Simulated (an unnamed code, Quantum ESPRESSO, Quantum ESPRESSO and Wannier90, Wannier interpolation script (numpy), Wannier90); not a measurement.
**Spin Hall response of ZrCl**

Aim: the intrinsic spin Hall conductivity of ZrCl and its change with filling.

Calculated with Quantum ESPRESSO and Wannier90; PBE, plane waves, spinors with spin–orbit coupling; Wannier interpolation.

Most raw output is cut from this account.

### 1. Set-up

Symmetry: P-3m1, No. 164, trigonal system. The conventional cell has a = 3.347 Å, b = 3.347 Å, c = 9.568 Å, α = 90.00°, β = 90.00°, γ = 120.00°. Zr has 3 Cl at 2.64 Å nearest. Nearest to Cl lie 3 Zr at 2.64 Å. Farther neighbours and most contacts between anions are not listed.

The cell is taken from the Materials Project. The cell comes from a database of computed structures and need not be a phase that has been made.

### 2. SCF on spinors

Without spin–orbit coupling the spin Hall conductivity of a non-magnetic crystal vanishes, so the run uses two-component states. It also sets the energy scale for the windows of the Wannier step.

scf.in

```
&control
  calculation = 'scf', prefix = 'w', outdir = './tmp', pseudo_dir = './pseudo'
/
&system
  ibrav = 0, nat = 4, ntyp = 2
  ecutwfc = 50
  occupations = 'smearing', smearing = 'mv', degauss = 0.009996
  nbnd = 59
  noncolin = .true., lspinorb = .true.
/
&electrons
  conv_thr = 1e-09, mixing_beta = 0.4, mixing_mode = 'plain', electron_maxstep = 100
/
CELL_PARAMETERS angstrom
 3.34721105 0.00000000 0.00000000
 -1.67360552 2.89876980 0.00000000
 0.00000000 0.00000000 9.56814730
ATOMIC_SPECIES
 Zr 1.0 Zr.upf
 Cl 1.0 Cl.upf
ATOMIC_POSITIONS crystal
 Zr 0.66666667 0.33333333 0.63112519
 Zr 0.33333333 0.66666667 0.36887481
 Cl 0.66666667 0.33333333 0.18094830
 Cl 0.33333333 0.66666667 0.81905170
K_POINTS automatic
 8 8 3 0 0 0
```

Started as:

```sh
OMP_NUM_THREADS=1 mpirun -n 4 pw.x -nk 4 -in scf.in > scf.out
```

Elapsed: 72 s, on 4 MPI ranks of Arm Neoverse V1, shared host; 4.8 min of CPU time.

Read from the output:

```yaml
fermi_energy: 9.716 eV
```

The run, held to time reversal, converged; its Fermi energy lies at 9.72 eV on this program's zero.

### 3. States along a path

A path that lies mostly off the mesh serves as the test of the interpolation.

bands.in

```
&control
  calculation = 'bands', prefix = 'w', outdir = './tmp', pseudo_dir = './pseudo', verbosity = 'low'
/
&system
  ibrav = 0, nat = 4, ntyp = 2
  ecutwfc = 50
  occupations = 'smearing', smearing = 'mv', degauss = 0.009996
  nbnd = 59
  noncolin = .true., lspinorb = .true.
/
&electrons
  conv_thr = 1e-09, mixing_beta = 0.4, mixing_mode = 'plain', electron_maxstep = 100, diago_full_acc = .true.
/
CELL_PARAMETERS angstrom
 3.34721105 0.00000000 0.00000000
 -1.67360552 2.89876980 0.00000000
 0.00000000 0.00000000 9.56814730
ATOMIC_SPECIES
 Zr 1.0 Zr.upf
 Cl 1.0 Cl.upf
ATOMIC_POSITIONS crystal
 Zr 0.66666667 0.33333333 0.63112519
 Zr 0.33333333 0.66666667 0.36887481
 Cl 0.66666667 0.33333333 0.18094830
 Cl 0.33333333 0.66666667 0.81905170
K_POINTS crystal_b
6
 0.00000000 0.00000000 0.00000000 10
 0.50000000 -0.00000000 0.00000000 10
 0.33333333 0.33333333 0.00000000 10
 0.00000000 0.00000000 0.00000000 10
 0.00000000 0.00000000 0.50000000 10
 0.50000000 -0.00000000 0.50000000 10
```

Started as:

```sh
OMP_NUM_THREADS=1 mpirun -n 4 pw.x -nk 4 -in bands.in > bands.out
```

Wall time 2.1 min (4 MPI ranks); 8.3 min of CPU time.

### 4. States on the Wannier mesh

This interface needs every point of a uniform mesh, without symmetry, and many empty states for the outer window.

nscf.in

```
&control
  calculation = 'nscf', prefix = 'w', outdir = './tmp', pseudo_dir = './pseudo', verbosity = 'low'
/
&system
  ibrav = 0, nat = 4, ntyp = 2
  ecutwfc = 50
  occupations = 'smearing', smearing = 'mv', degauss = 0.009996
  nbnd = 78
  noncolin = .true., lspinorb = .true.
  nosym = .true., noinv = .true.
/
&electrons
  conv_thr = 1e-09, mixing_beta = 0.4, mixing_mode = 'plain', electron_maxstep = 100, diago_full_acc = .true.
/
CELL_PARAMETERS angstrom
 3.34721105 0.00000000 0.00000000
 -1.67360552 2.89876980 0.00000000
 0.00000000 0.00000000 9.56814730
ATOMIC_SPECIES
 Zr 1.0 Zr.upf
 Cl 1.0 Cl.upf
ATOMIC_POSITIONS crystal
 Zr 0.66666667 0.33333333 0.63112519
 Zr 0.33333333 0.66666667 0.36887481
 Cl 0.66666667 0.33333333 0.18094830
 Cl 0.33333333 0.66666667 0.81905170
K_POINTS crystal
48
 0.0000000000 0.0000000000 0.0000000000 0.02083333
 0.0000000000 0.0000000000 0.3333333333 0.02083333
 0.0000000000 0.0000000000 0.6666666667 0.02083333
 ... (the rest of the uniform mesh)
```

Started as:

```sh
OMP_NUM_THREADS=1 mpirun -n 4 pw.x -nk 4 -in nscf.in > nscf.out
```

Wall time 3 min (4 MPI ranks).

### 5. The interface to Wannier90

Overlaps between neighbouring points give spreads and the position operator; the spin matrices serve the spin current.

pw2wan.in

```
&inputpp
  outdir = './tmp', prefix = 'w', seedname = 'w'
  write_mmn = .true., write_amn = .true., write_spn = .true., spn_formatted = .true.
/
```

Started as:

```sh
OMP_NUM_THREADS=1 mpirun -n 4 pw2wannier90.x -in pw2wan.in > pw2wannier90.out
```

Wall time 31 s (4 MPI ranks); 2 min of CPU time.

### 6. Wannier90

The subspace is chosen for smoothness across the zone with the frozen states kept; with no localisation steps the functions are the projections of the trial orbitals on that subspace.

w.win

```
num_wann = 40
num_bands = 62
exclude_bands = 1-16
dis_win_max = 21.87
dis_froz_max = 11.72
dis_num_iter = 40
dis_conv_tol = 1e-7
dis_mix_ratio = 0.8
num_iter = 0
conv_tol = 1e-6
conv_window = 4
num_print_cycles = 50
guiding_centres = true
spinors = true
spn_formatted = true
write_u_matrices = true
begin projections
f=0.666667,0.333333,0.631125:s;d
f=0.333333,0.666667,0.368875:s;d
f=0.666667,0.333333,0.180948:s;p
f=0.333333,0.666667,0.819052:s;p
end projections
begin unit_cell_cart
ang
 3.34721105 0.00000000 0.00000000
 -1.67360552 2.89876980 0.00000000
 0.00000000 0.00000000 9.56814730
end unit_cell_cart
begin atoms_frac
Zr 0.66666667 0.33333333 0.63112519
Zr 0.33333333 0.66666667 0.36887481
Cl 0.66666667 0.33333333 0.18094830
Cl 0.33333333 0.66666667 0.81905170
end atoms_frac
mp_grid = 4 4 3
begin kpoints
 0.0000000000 0.0000000000 0.0000000000
 0.0000000000 0.0000000000 0.3333333333
 0.0000000000 0.0000000000 0.6666666667
 ... (the rest of the uniform mesh)
end kpoints
```

Started as:

```sh
OMP_NUM_THREADS=1 mpirun -n 4 wannier90.x w > wannier90.out
```

Wannier90's subspace iteration was stopped at its cap, which is common practice; the check of the interpolation is the first test of the model.

This step gave:

| Property | Result |
| --- | --- |
| gauge-invariant spread | 49.56 Å² |
| diagonal spread | 30.48 Å² |
| off-diagonal spread | 21.82 Å² |
| total spread | 101.9 Å² |

### 7. Check of the interpolation

Before any sum the model is held against the path.

w.win

```
(the same file with)
geninterp = true
```

Started as:

```sh
OMP_NUM_THREADS=1 postw90.x w > geninterp.out
```

Wannier model against the run's bands. Electronic bands along the path, in eV, zero at the Fermi level; # counts the bands kept:

```csv
point,#15,#16,#17,#18,#19,#20,#21,#22
Γ,-1.38,-1.38,0.61,0.61,0.73,0.73,0.79,0.79
halfway,-1.11,-1.11,-0.36,-0.36,-0.02,-0.02,1.26,1.26
M,-1.31,-1.31,-1.18,-1.18,0.73,0.73,1.57,1.57
halfway,-1.02,-1.02,-0.38,-0.38,1.57,1.58,1.86,1.86
K,-0.07,-0.07,0.08,0.08,1.45,1.45,1.97,1.98
halfway,-1.21,-1.21,-0.84,-0.83,-0.04,-0.04,0.95,0.95
Γ,-1.38,-1.38,0.61,0.61,0.73,0.73,0.79,0.79
halfway,-1.50,-1.50,0.63,0.63,0.73,0.73,0.79,0.79
A,-1.68,-1.68,0.65,0.65,0.73,0.73,0.79,0.79
halfway,-1.18,-1.18,-0.32,-0.32,-0.03,-0.03,1.26,1.26
L,-1.43,-1.43,-1.18,-1.18,0.72,0.72,1.60,1.60
```

The same for DFT:

```csv
point,#15,#16,#17,#18,#19,#20,#21,#22
Γ,-1.38,-1.38,0.61,0.61,0.73,0.73,0.79,0.79
M,-1.31,-1.31,-1.18,-1.18,0.73,0.73,1.57,1.57
K,-0.73,-0.73,-0.69,-0.69,0.90,0.90,0.94,0.94
Γ,-1.38,-1.38,0.61,0.61,0.73,0.73,0.79,0.79
A,-1.68,-1.68,0.65,0.65,0.73,0.73,0.79,0.79
L,-1.43,-1.43,-1.18,-1.18,0.72,0.72,1.60,1.60
```

Read from the output:

- miss along the path near the Fermi energy, r.m.s.: 0.226 eV
- miss along the path near the Fermi energy, largest: 1.045 eV

### 8. Sums over the zone

Now the model is summed over the zone. Several meshes show the convergence; the finer ones use the symmetry of the state to skip equivalent points.

A script takes Wannier90's subspace and gauge as they are, with no iterations of its own, and reads the exact spin matrices. Pairs of states closer than 0.02 eV are damped in the spin and orbital sums (the key broadening serves the optics alone). Meshes are rounded to multiples of the Wannier mesh, and the results are averaged over the point group, which imposes its zeros and equalities. 

berry.in

```
seed = w
model = wannier90
reduce_mesh = true
fermi_energy = 9.71569
temperature = 300
threads = 4
electrons = 22
meshes = 20 20 15  44 44 33  64 64 48
outer_window = -7.68 21.87
frozen_window = -7.68 11.72
broadening = 0.05
```

Started as:

```sh
python berry.py berry.in
```

Run time: 36 s. Hardware: 4 threads; peak memory 0.38 GiB; 2.3 min of CPU time.

The model misses the run's bands near the Fermi energy by more than 50 meV r.m.s. or 400 meV, so its sums are not taken as properties.

Read from the output:

- least singular value of the projections: 0.06724
- miss along the path near the Fermi energy, r.m.s.: 0.226 eV
- miss along the path near the Fermi energy, largest: 1.045 eV

### 9. Spin Hall conductivity by postw90

postw90 gives one component by its own formula, as a check of size and sign.

w.win

```
(the same file with)
berry = true
berry_task = shc
shc_method = qiao
berry_kmesh = 20 20 15
shc_alpha = 2
shc_beta = 3
shc_gamma = 1
kubo_adpt_smr = false
kubo_smr_fixed_en_width = 0.1
fermi_energy_min = 8.7157
fermi_energy_max = 10.7157
fermi_energy_step = 0.1
```

Started as:

```sh
OMP_NUM_THREADS=1 mpirun -n 4 postw90.x w > shc.out
```

T = 0 K, mesh [20, 20, 15]. Spin Hall conductivity, x:yz against shift of the Fermi energy, zero at the Fermi energy typed for the model:

```csv
shift of the Fermi energy (eV),"spin Hall conductivity, x:yz ((hbar/e) S/cm)"
-1.000,2.1
-0.900,3
-0.800,2.2
-0.700,-0.2
-0.600,-1.3
-0.500,-1.4
-0.400,-0.2
-0.300,3.8
-0.200,3.1
-0.100,3.1
0.000,4
0.100,5.2
0.200,6.2
0.300,6.4
0.400,6.9
0.500,6.9
0.600,7.3
0.700,8.1
0.800,8.7
0.900,8.9
1.000,6.6
```

The scan is centred on the Fermi energy typed for the model. At zero temperature and on this coarse mesh it is a rough check.

### 10. Outcome

```
Hall conductivities : none obtained
```

In words: No Hall value is taken from this chain: the model missed its limits, as told above.

[Logs and program files are shortened in this print: banners, set-up blocks, solver, clock and traceback lines can be left out without a mark of their own.]

[Logs are printed without paths, hosts, clocks, repeated set-up lines and the standing remarks that a program may print on its own settings, such as how far it seeks lower states.]

[Hosts, paths, dates, database ids (printed as entryN), source tags and the programs' standing remarks are cut or masked in the printed files.]

[Where a cell is said to come from a database of computed structures, the database is the Materials Project.]

[Lattice constants of own cells that a recipe calls measured were typed without a cited source.]

[This study's Quantum ESPRESSO runs used version 7.5.]
